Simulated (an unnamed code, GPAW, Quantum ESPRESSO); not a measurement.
# Bands by layer and vacuum level of bilayer T-SnBr2, part 5 of 7

Aim: the bands that angle-resolved photoemission would see on bilayer T-SnBr2, and the vacuum level. Spin–orbit coupling is left out of the bands unless a step names it.

unnamed code, Quantum ESPRESSO 7.5 and GPAW 26.7.0; DFT, LDA, plane-wave PAW, default files, scalar-relativistic (the session's first sound run).

So far. Step 3 (Relaxing the atoms): Moves this large partly reflect the lattice, which isn't this functional's own: the parent crystal stands at -2.1 GPa. Step 4 (Layer-resolved bands, DOS and potential): The largest force component on a free atom is 0.070 eV/Å. The relaxation held a dispersion term that this run leaves out, so the two needn't agree; the term doesn't enter the levels.

**8. Quantum ESPRESSO: bands**

Level of this step: DFT, LDA, plane waves, ultrasoft GBRV pseudopotentials, scalar-relativistic (Quantum ESPRESSO).

The bands are solved at chosen points on the fixed potential, and their plane-wave coefficients give each state's share by layer.

The input, bands.in:

```
&control
  calculation = 'bands'
  prefix = 'pes'
  outdir = './tmp'
  pseudo_dir = './pp'
  verbosity = 'high'
/
&system
  ibrav = 0
  nat = 6
  ntyp = 2
  ecutwfc = 40.0
  ecutrho = 200.0
  occupations = 'smearing'
  nbnd = 40
  smearing = 'fd'
  degauss = 0.00147
/
&electrons
  conv_thr = 3.6e-08
  mixing_beta = 0.3
  electron_maxstep = 120
  mixing_mode = 'local-TF'
  diago_full_acc = .true.
/
ATOMIC_SPECIES
Br 79.9040 br_lda_v1.4.uspp.F.UPF
Sn 118.7100 sn_lda_v1.4.uspp.F.UPF
CELL_PARAMETERS angstrom
 4.329809838 0.000000000 0.000000000
 -2.164904919 3.749725313 0.000000000
 0.000000000 0.000000000 24.905507494
ATOMIC_POSITIONS crystal
Br 0.333333333 0.666666667 0.675628366
Sn 0.000000000 0.000000000 0.612620571
Br 0.666666667 0.333333333 0.549715015
Br 0.333333333 0.666666667 0.450284986
Sn -0.000000000 -0.000000000 0.387379429
Br 0.666666667 0.333333333 0.324371634
K_POINTS crystal
48
 0.33333333 0.33333333 0.00000000 1
 0.31666667 0.31666667 0.00000000 1
 0.30000000 0.30000000 0.00000000 1
 0.28333333 0.28333333 0.00000000 1
 0.26666667 0.26666667 0.00000000 1
 0.25000000 0.25000000 0.00000000 1
 ! [... 40 more points ...]
 0.36666667 0.26666667 0.00000000 1
 0.35000000 0.30000000 0.00000000 1
```

On the command line:

```bash
OMP_NUM_THREADS=1 mpirun -n 4 pw.x -nk 4 -in bands.in > bands.out
```

What it wrote:

```text
[banner, memory and clock lines left out]
Program PWSCF v.7.5 starts

          URL

     Atomic positions and unit cell read from directory:
     ./tmp/pes.save/

     Message from routine setup:
     using ibrav=0 with symmetry is DISCOURAGED, use correct ibrav instead

     G-vector sticks info

     bravais-lattice index     =            0
     lattice parameter (alat)  =       8.1822  a.u.
     unit-cell volume          =    2728.7282 (a.u.)^3
     number of atoms/cell      =            6
     number of atomic types    =            2
     number of electrons       =        56.00
     number of Kohn-Sham states=           40
     kinetic-energy cutoff     =      40.0000  Ry
     charge density cutoff     =     200.0000  Ry
     Exchange-correlation=  SLA  PZ   NOGX NOGC
                           (   1   1   0   0   0   0   0)

     celldm(1)=   8.182155  celldm(2)=   0.000000  celldm(3)=   0.000000
     celldm(4)=   0.000000  celldm(5)=   0.000000  celldm(6)=   0.000000

     crystal axes: (cart. coord. in units of alat)
               a(1) = (   1.000000   0.000000   0.000000 )
               a(2) = (  -0.500000   0.866025   0.000000 )
               a(3) = (   0.000000   0.000000   5.752102 )

     reciprocal axes: (cart. coord. in units 2 pi/alat)
               b(1) = (  1.000000  0.577350 -0.000000 )
               b(2) = (  0.000000  1.154701  0.000000 )
               b(3) = (  0.000000 -0.000000  0.173849 )

     PseudoPot. # 1 for Br read from file:
     ./pp/br_lda_v1.4.uspp.F.UPF
     Pseudo is Ultrasoft + core correction, Zval =  7.0
     Generated by new atomic code, or converted to UPF format
     Using radial grid of  879 points,  6 beta functions with:
                l(1) =   0
                l(2) =   0
                l(3) =   1
                l(4) =   1
                l(5) =   2
                l(6) =   2
     Q(r) pseudized with  8 coefficients,  rinner =    1.100   1.100   1.100
                                                       1.100   1.100

     PseudoPot. # 2 for Sn read from file:
     ./pp/sn_lda_v1.4.uspp.F.UPF
     Pseudo is Ultrasoft + core correction, Zval = 14.0
     Generated by new atomic code, or converted to UPF format
     Using radial grid of  891 points,  6 beta functions with:
                l(1) =   0
                l(2) =   0
                l(3) =   1
                l(4) =   1
                l(5) =   2
                l(6) =   2
     Q(r) pseudized with  8 coefficients,  rinner =    1.350   1.350   1.350
                                                       1.350   1.350

     atomic species   valence    mass     pseudopotential
     Br                7.00    79.90400     Br( 1.00)
     Sn               14.00   118.71000     Sn( 1.00)

     12 Sym. Ops., with inversion, found

                                    s                        frac. trans.

      isym =  1     identity

 cryst.   s( 1) = (     1          0          0      )
                  (     0          1          0      )
                  (     0          0          1      )

 cart.    s( 1) = (  1.0000000  0.0000000  0.0000000 )
                  (  0.0000000  1.0000000  0.0000000 )
                  (  0.0000000  0.0000000  1.0000000 )

      isym =  2     180 deg rotation - cart. axis [1,0,0]

 cryst.   s( 2) = (     1          0          0      )
                  (    -1         -1          0      )
                  (     0          0         -1      )

 cart.    s( 2) = (  1.0000000  0.0000000  0.0000000 )
                  (  0.0000000 -1.0000000  0.0000000 )
                  (  0.0000000  0.0000000 -1.0000000 )

      isym =  3     120 deg rotation - cryst. axis [0,0,1]

 cryst.   s( 3) = (     0          1          0      )
                  (    -1         -1          0      )
                  (     0          0          1      )

 cart.    s( 3) = ( -0.5000000 -0.8660254  0.0000000 )
                  (  0.8660254 -0.5000000  0.0000000 )
                  (  0.0000000  0.0000000  1.0000000 )

      isym =  4     120 deg rotation - cryst. axis [0,0,-1]

 cryst.   s( 4) = (    -1         -1          0      )
                  (     1          0          0      )
                  (     0          0          1      )

 cart.    s( 4) = ( -0.5000000  0.8660254  0.0000000 )
                  ( -0.8660254 -0.5000000  0.0000000 )
                  (  0.0000000  0.0000000  1.0000000 )

      isym =  5     180 deg rotation - cryst. axis [0,1,0]

 cryst.   s( 5) = (    -1         -1          0      )
[...]
cart.    s( 5) = ( -0.5000000 -0.8660254  0.0000000 )
[...]
isym =  6     180 deg rotation - cryst. axis [1,1,0]

 cryst.   s( 6) = (     0          1          0      )
[...]
cart.    s( 6) = ( -0.5000000  0.8660254  0.0000000 )
[...]
isym =  7     inversion

 cryst.   s( 7) = (    -1          0          0      )
[...]
cart.    s( 7) = ( -1.0000000  0.0000000  0.0000000 )
[...]
isym =  8     inv. 180 deg rotation - cart. axis [1,0,0]

 cryst.   s( 8) = (    -1          0          0      )
[...]
cart.    s( 8) = ( -1.0000000  0.0000000  0.0000000 )
[...]
isym =  9     inv. 120 deg rotation - cryst. axis [0,0,1]

 cryst.   s( 9) = (     0         -1          0      )
[...]
cart.    s( 9) = (  0.5000000  0.8660254  0.0000000 )
[...]
isym = 10     inv. 120 deg rotation - cryst. axis [0,0,-1]

 cryst.   s(10) = (     1          1          0      )
[...]
cart.    s(10) = (  0.5000000 -0.8660254  0.0000000 )
[...]
isym = 11     inv. 180 deg rotation - cryst. axis [0,1,0]

 cryst.   s(11) = (     1          1          0      )
                  (     0         -1          0      )
                  (     0          0          1      )

 cart.    s(11) = (  0.5000000  0.8660254  0.0000000 )
                  (  0.8660254 -0.5000000  0.0000000 )
                  (  0.0000000  0.0000000  1.0000000 )

      isym = 12     inv. 180 deg rotation - cryst. axis [1,1,0]

 cryst.   s(12) = (     0         -1          0      )
                  (    -1          0          0      )
                  (     0          0          1      )

 cart.    s(12) = (  0.5000000 -0.8660254  0.0000000 )
                  ( -0.8660254 -0.5000000  0.0000000 )
                  (  0.0000000  0.0000000  1.0000000 )

   Cartesian axes

     site n.     atom                  positions (alat units)
         1        Br     tau(   1) = (  -0.0000000   0.5773503   3.8862832  )
[...]
5        Sn     tau(   5) = (  0.0000000  0.0000000  0.3873794  )
         6        Br     tau(   6) = (  0.6666667  0.3333333  0.3243716  )

     number of k points=    48  Fermi-Dirac smearing, width (Ry)=  0.0015
                       cart. coord. in units 2pi/alat
        k(    1) = (   0.3333333   0.5773503   0.0000000), wk =   0.0416667
        k(    2) = (   0.3166667   0.5484828   0.0000000), wk =   0.0416667
        k(    3) = (   0.3000000   0.5196152   0.0000000), wk =   0.0416667
        k(    4) = (   0.2833333   0.4907477   0.0000000), wk =   0.0416667
        k(    5) = (   0.2666667   0.4618802   0.0000000), wk =   0.0416667
        k(    6) = (   0.2500000   0.4330127   0.0000000), wk =   0.0416667
        k(    7) = (   0.2333333   0.4041452   0.0000000), wk =   0.0416667
        k(    8) = (   0.2166667   0.3752777   0.0000000), wk =   0.0416667
        k(    9) = (   0.2000000   0.3464102   0.0000000), wk =   0.0416667
        k(   10) = (   0.1833333   0.3175426   0.0000000), wk =   0.0416667
        k(   11) = (   0.1666667   0.2886751   0.0000000), wk =   0.0416667
        k(   12) = (   0.1500000   0.2598076   0.0000000), wk =   0.0416667
        k(   13) = (   0.1333333   0.2309401   0.0000000), wk =   0.0416667
        k(   14) = (   0.1166667   0.2020726   0.0000000), wk =   0.0416667
        k(   15) = (   0.1000000   0.1732051   0.0000000), wk =   0.0416667
        k(   16) = (   0.0833333   0.1443376   0.0000000), wk =   0.0416667
[...]
cryst. coord.
[...]
k(   41) = (   0.4666667   0.0666667   0.0000000), wk =   0.0416667
        k(   42) = (   0.4500000   0.1000000   0.0000000), wk =   0.0416667
        k(   43) = (   0.4333333   0.1333333   0.0000000), wk =   0.0416667
        k(   44) = (   0.4166667   0.1666667   0.0000000), wk =   0.0416667
        k(   45) = (   0.4000000   0.2000000   0.0000000), wk =   0.0416667
        k(   46) = (   0.3833333   0.2333333   0.0000000), wk =   0.0416667
        k(   47) = (   0.3666667   0.2666667   0.0000000), wk =   0.0416667
        k(   48) = (   0.3500000   0.3000000   0.0000000), wk =   0.0416667

     Dense  grid:   130459 G-vectors     FFT dimensions: (  40,  40, 216)

     Smooth grid:    93489 G-vectors     FFT dimensions: (  36,  36, 192)

     The potential is recalculated from file :
     ./tmp/pes.save/charge-density

     negative rho (up, down):  7.060E-05 0.000E+00
     Starting wfcs are   34 randomized atomic wfcs +    6 random wfcs

     Band Structure Calculation
     Davidson diagonalization with overlap

     Computing kpt #:     1  of    12 on this pool

     Computing kpt #:     2  of    12 on this pool

     Computing kpt #:     3  of    12 on this pool

     Computing kpt #:     4  of    12 on this pool

     Computing kpt #:     5  of    12 on this pool

     Computing kpt #:     6  of    12 on this pool

     Computing kpt #:     7  of    12 on this pool

     Computing kpt #:     8  of    12 on this pool

     Computing kpt #:     9  of    12 on this pool

     Computing kpt #:    10  of    12 on this pool

     Computing kpt #:    11  of    12 on this pool

     Computing kpt #:    12  of    12 on this pool

     ethr =  6.43E-11,  avg # of iterations = 67.9

     End of band structure calculation

          k = 0.3333 0.5774 0.0000 ( 11700 PWs)   bands (ev):

   -22.0714 -22.0714 -22.0711 -22.0711 -22.0516 -22.0515 -22.0399 -22.0399
   -22.0399 -22.0399 -15.6025 -15.6025 -15.5139 -15.5139  -8.1988  -8.1029
    -5.3612  -5.3612  -4.8696  -4.8696  -4.8484  -4.3869  -3.5756  -3.5756
    -2.8950  -2.8950  -1.7675  -1.2499   2.3688   2.3688   2.8046   2.8705
     2.8705   3.0405   5.1989   5.9003   5.9003   6.1125   6.3713   6.3713

          k = 0.3167 0.5485 0.0000 ( 11688 PWs)   bands (ev):

   -22.0727 -22.0725 -22.0698 -22.0697 -22.0517 -22.0515 -22.0407 -22.0407
   -22.0390 -22.0390 -15.6209 -15.5910 -15.5132 -15.5123  -8.1956  -8.1026
    -5.3635  -5.3573  -4.8854  -4.8759  -4.8070  -4.3666  -3.6213  -3.5308
    -2.9107  -2.8854  -1.7638  -1.2611   2.3448   2.3698   2.7725   2.8359
     2.8846   3.0738   5.1679   5.7325   6.0192   6.0891   6.3418   6.4560

          k = 0.3000 0.5196 0.0000 ( 11664 PWs)   bands (ev):

   -22.0739 -22.0737 -22.0684 -22.0683 -22.0518 -22.0517 -22.0415 -22.0415
   -22.0382 -22.0382 -15.6454 -15.5884 -15.5104 -15.5078  -8.1850  -8.1007
    -5.3686  -5.3439  -4.8912  -4.8765  -4.7393  -4.3126  -3.6691  -3.4871
    -2.9256  -2.8850  -1.7531  -1.2912   2.2858   2.3709   2.7030   2.7527
     2.9239   3.1176   5.1126   5.5561   5.9731   6.0500   6.3919   6.4997

          k = 0.2833 0.4907 0.0000 ( 11670 PWs)   bands (ev):

   -22.0748 -22.0746 -22.0671 -22.0670 -22.0521 -22.0519 -22.0422 -22.0422
[...]
k = 0.2667 0.4619 0.0000 ( 11654 PWs)   bands (ev):

[...]
k = 0.2500 0.4330 0.0000 ( 11650 PWs)   bands (ev):

[...]
k = 0.2333 0.4041 0.0000 ( 11630 PWs)   bands (ev):

[...]
k = 0.2167 0.3753 0.0000 ( 11624 PWs)   bands (ev):

[...]
k = 0.2000 0.3464 0.0000 ( 11636 PWs)   bands (ev):

[...]
k = 0.1833 0.3175 0.0000 ( 11634 PWs)   bands (ev):

[...]
k = 0.1667 0.2887 0.0000 ( 11646 PWs)   bands (ev):

[...]
k = 0.1500 0.2598 0.0000 ( 11648 PWs)   bands (ev):

[...]
k = 0.1333 0.2309 0.0000 ( 11660 PWs)   bands (ev):

[...]
k = 0.1167 0.2021 0.0000 ( 11653 PWs)   bands (ev):

[...]
k = 0.1000 0.1732 0.0000 ( 11657 PWs)   bands (ev):

[...]
k = 0.0833 0.1443 0.0000 ( 11663 PWs)   bands (ev):

[...]
k = 0.4667 0.3464 0.0000 ( 11678 PWs)   bands (ev):

[...]
k = 0.4500 0.3753 0.0000 ( 11672 PWs)   bands (ev):

[...]
k = 0.4333 0.4041 0.0000 ( 11672 PWs)   bands (ev):

[...]
k = 0.4167 0.4330 0.0000 ( 11674 PWs)   bands (ev):

[...]
k = 0.4000 0.4619 0.0000 ( 11660 PWs)   bands (ev):

[...]
k = 0.3833 0.4907 0.0000 ( 11674 PWs)   bands (ev):

[...]
k = 0.3667 0.5196 0.0000 ( 11674 PWs)   bands (ev):

[...]
-5.4275  -5.2798  -4.9218  -4.8961  -4.7005  -4.3170  -3.6389  -3.5053
    -2.9475  -2.8744  -1.7555  -1.3028   2.2514   2.3659   2.6775   2.8055
     2.9260   3.1420   4.9726   5.8148   5.8223   6.1581   6.4802   6.5492

          k = 0.3500 0.5485 0.0000 ( 11698 PWs)   bands (ev):

   -22.0728 -22.0726 -22.0697 -22.0696 -22.0517 -22.0515 -22.0407 -22.0407
   -22.0390 -22.0390 -15.6195 -15.5915 -15.5134 -15.5124  -8.1961  -8.1031
    -5.3862  -5.3338  -4.8890  -4.8854  -4.7957  -4.3669  -3.6145  -3.5362
    -2.9154  -2.8821  -1.7641  -1.2627   2.3384   2.3708   2.7978   2.7979
     2.9010   3.0772   5.1418   5.7938   5.9775   6.0989   6.3586   6.4615

     XML data file, pseudopotentials, collected wavefunctions

```

A(k,E), total over k along the path and E. Zero: valence-band maximum.

Ten even steps from '_' (0.2 eV⁻¹) to '@' (7.9 eV⁻¹), each cell a mean:
```
____....::::------::::......::::----::..................____
____________________..........________................______
__....__________________________________....::::::........__
++++==----::::..__________________..::--======--==========++
--========----------::::::::::::--====--::..........::--==--
____....::------::--==========----::..............::::..____
____________..::::....______....::::::::::::......__________
__________________::::::..::::::..__________________________
______________________......________________________________
____________________________________________________________
..........____________________________________________......
......::::::::::::::::......::::::::::::::::::::::::::::....
....____............::::::::::......................____....
----------------====++******++==============----------------
----------==++++**##%%@@@@@@%%##**++================--------
::::::------====++++--::::::--==++++++==========------::::::
++==========----::..__________..::::::--------------======++
--------::::..______________________....::::::::::::::------
____________________________________________........________
____________________________________________________________
______________________......________________________________
______....::::::::::::::::::::::::::::::......______________
```
Columns: k along the path (Å⁻¹) from 0 to 2.29; rows upwards: E (eV) from -6.70 to 6.21.

Peaks of A(k,E) at the labelled points: for each region the eleven nearest the zero at most, each over 6 % of that point's highest, and the highest may be left out; weight and spread sum the levels within three half widths or 0.3 eV, so near peaks share levels. Peaks of the spectral function, the first 40 of 77 rows:

```csv
point,weight on,E (eV),A (1/eV),weight near the peak,rms spread of levels (eV)
K,total,-4.1,4.019,5,0.244
K,total,-3.62,5.578,6,0.336
K,total,-3.18,2.754,4,0.206
K,total,-2.32,3.727,2,0
K,total,-1.64,3.619,2,0
K,total,-0.52,1.994,2,0.259
K,total,0,1.926,2,0.259
K,total,3.64,4.089,5,0.236
K,total,4.12,6.013,6,0.259
K,top,-4.08,1.059,1.506,0.232
K,top,-3.62,1.842,1.801,0.318
K,top,-2.32,1.286,0.71,0
K,top,-1.66,0.981,0.524,0
K,top,-0.52,0.639,0.619,0.258
K,top,-0.02,0.571,0.619,0.258
K,top,3.64,1.523,1.8,0.24
K,top,4.12,2.048,2.098,0.262
K,middle,-4.1,1.907,1.989,0.251
K,middle,-3.62,1.893,2.397,0.358
K,middle,-3.16,1.051,1.369,0.216
K,middle,-2.32,1.155,0.581,0
K,middle,-1.64,1.658,0.953,0
K,middle,-0.5,0.716,0.763,0.258
K,middle,0,0.784,0.763,0.258
K,middle,3.66,1.045,1.4,0.224
K,middle,4.12,1.918,1.805,0.246
Γ,total,-6.26,2.841,2,0.075
Γ,total,-2.12,10.16,10,0.224
Γ,total,-1.32,2.756,2,0.217
Γ,total,-0.5,1.992,1,0
Γ,total,1.6,2.546,2,0.118
Γ,total,3.16,4.911,4,0.114
Γ,total,5.64,3.215,2,0.042
Γ,top,-6.26,1.099,0.777,0.075
Γ,top,-2.12,3.39,2.853,0.201
Γ,top,-1.3,1.02,0.808,0.217
Γ,top,-0.5,0.553,0.263,0
Γ,top,1.52,0.795,0.618,0.118
Γ,top,3.18,1.936,1.585,0.114
Γ,top,5.64,1.149,0.729,0.042
```

Levels are drawn here with a half width of 0.2 eV, so heights of A(k,E) don't compare between steps with other widths.

(Continued in part 6 of 7.)

[Logs are printed without paths, hosts, clocks, repeated set-up lines and the standing remarks that a program may print on its own settings, such as how far it seeks lower states.]

[Hosts, paths, dates, database ids (printed as entryN), source tags and the programs' standing remarks are cut or masked in the printed files.]

[Maps of the electrostatic potential energy from the unnamed code leave out the sawtooth potential of an applied field or a dipole correction, so their vacuum need not be flat; work functions include it.]
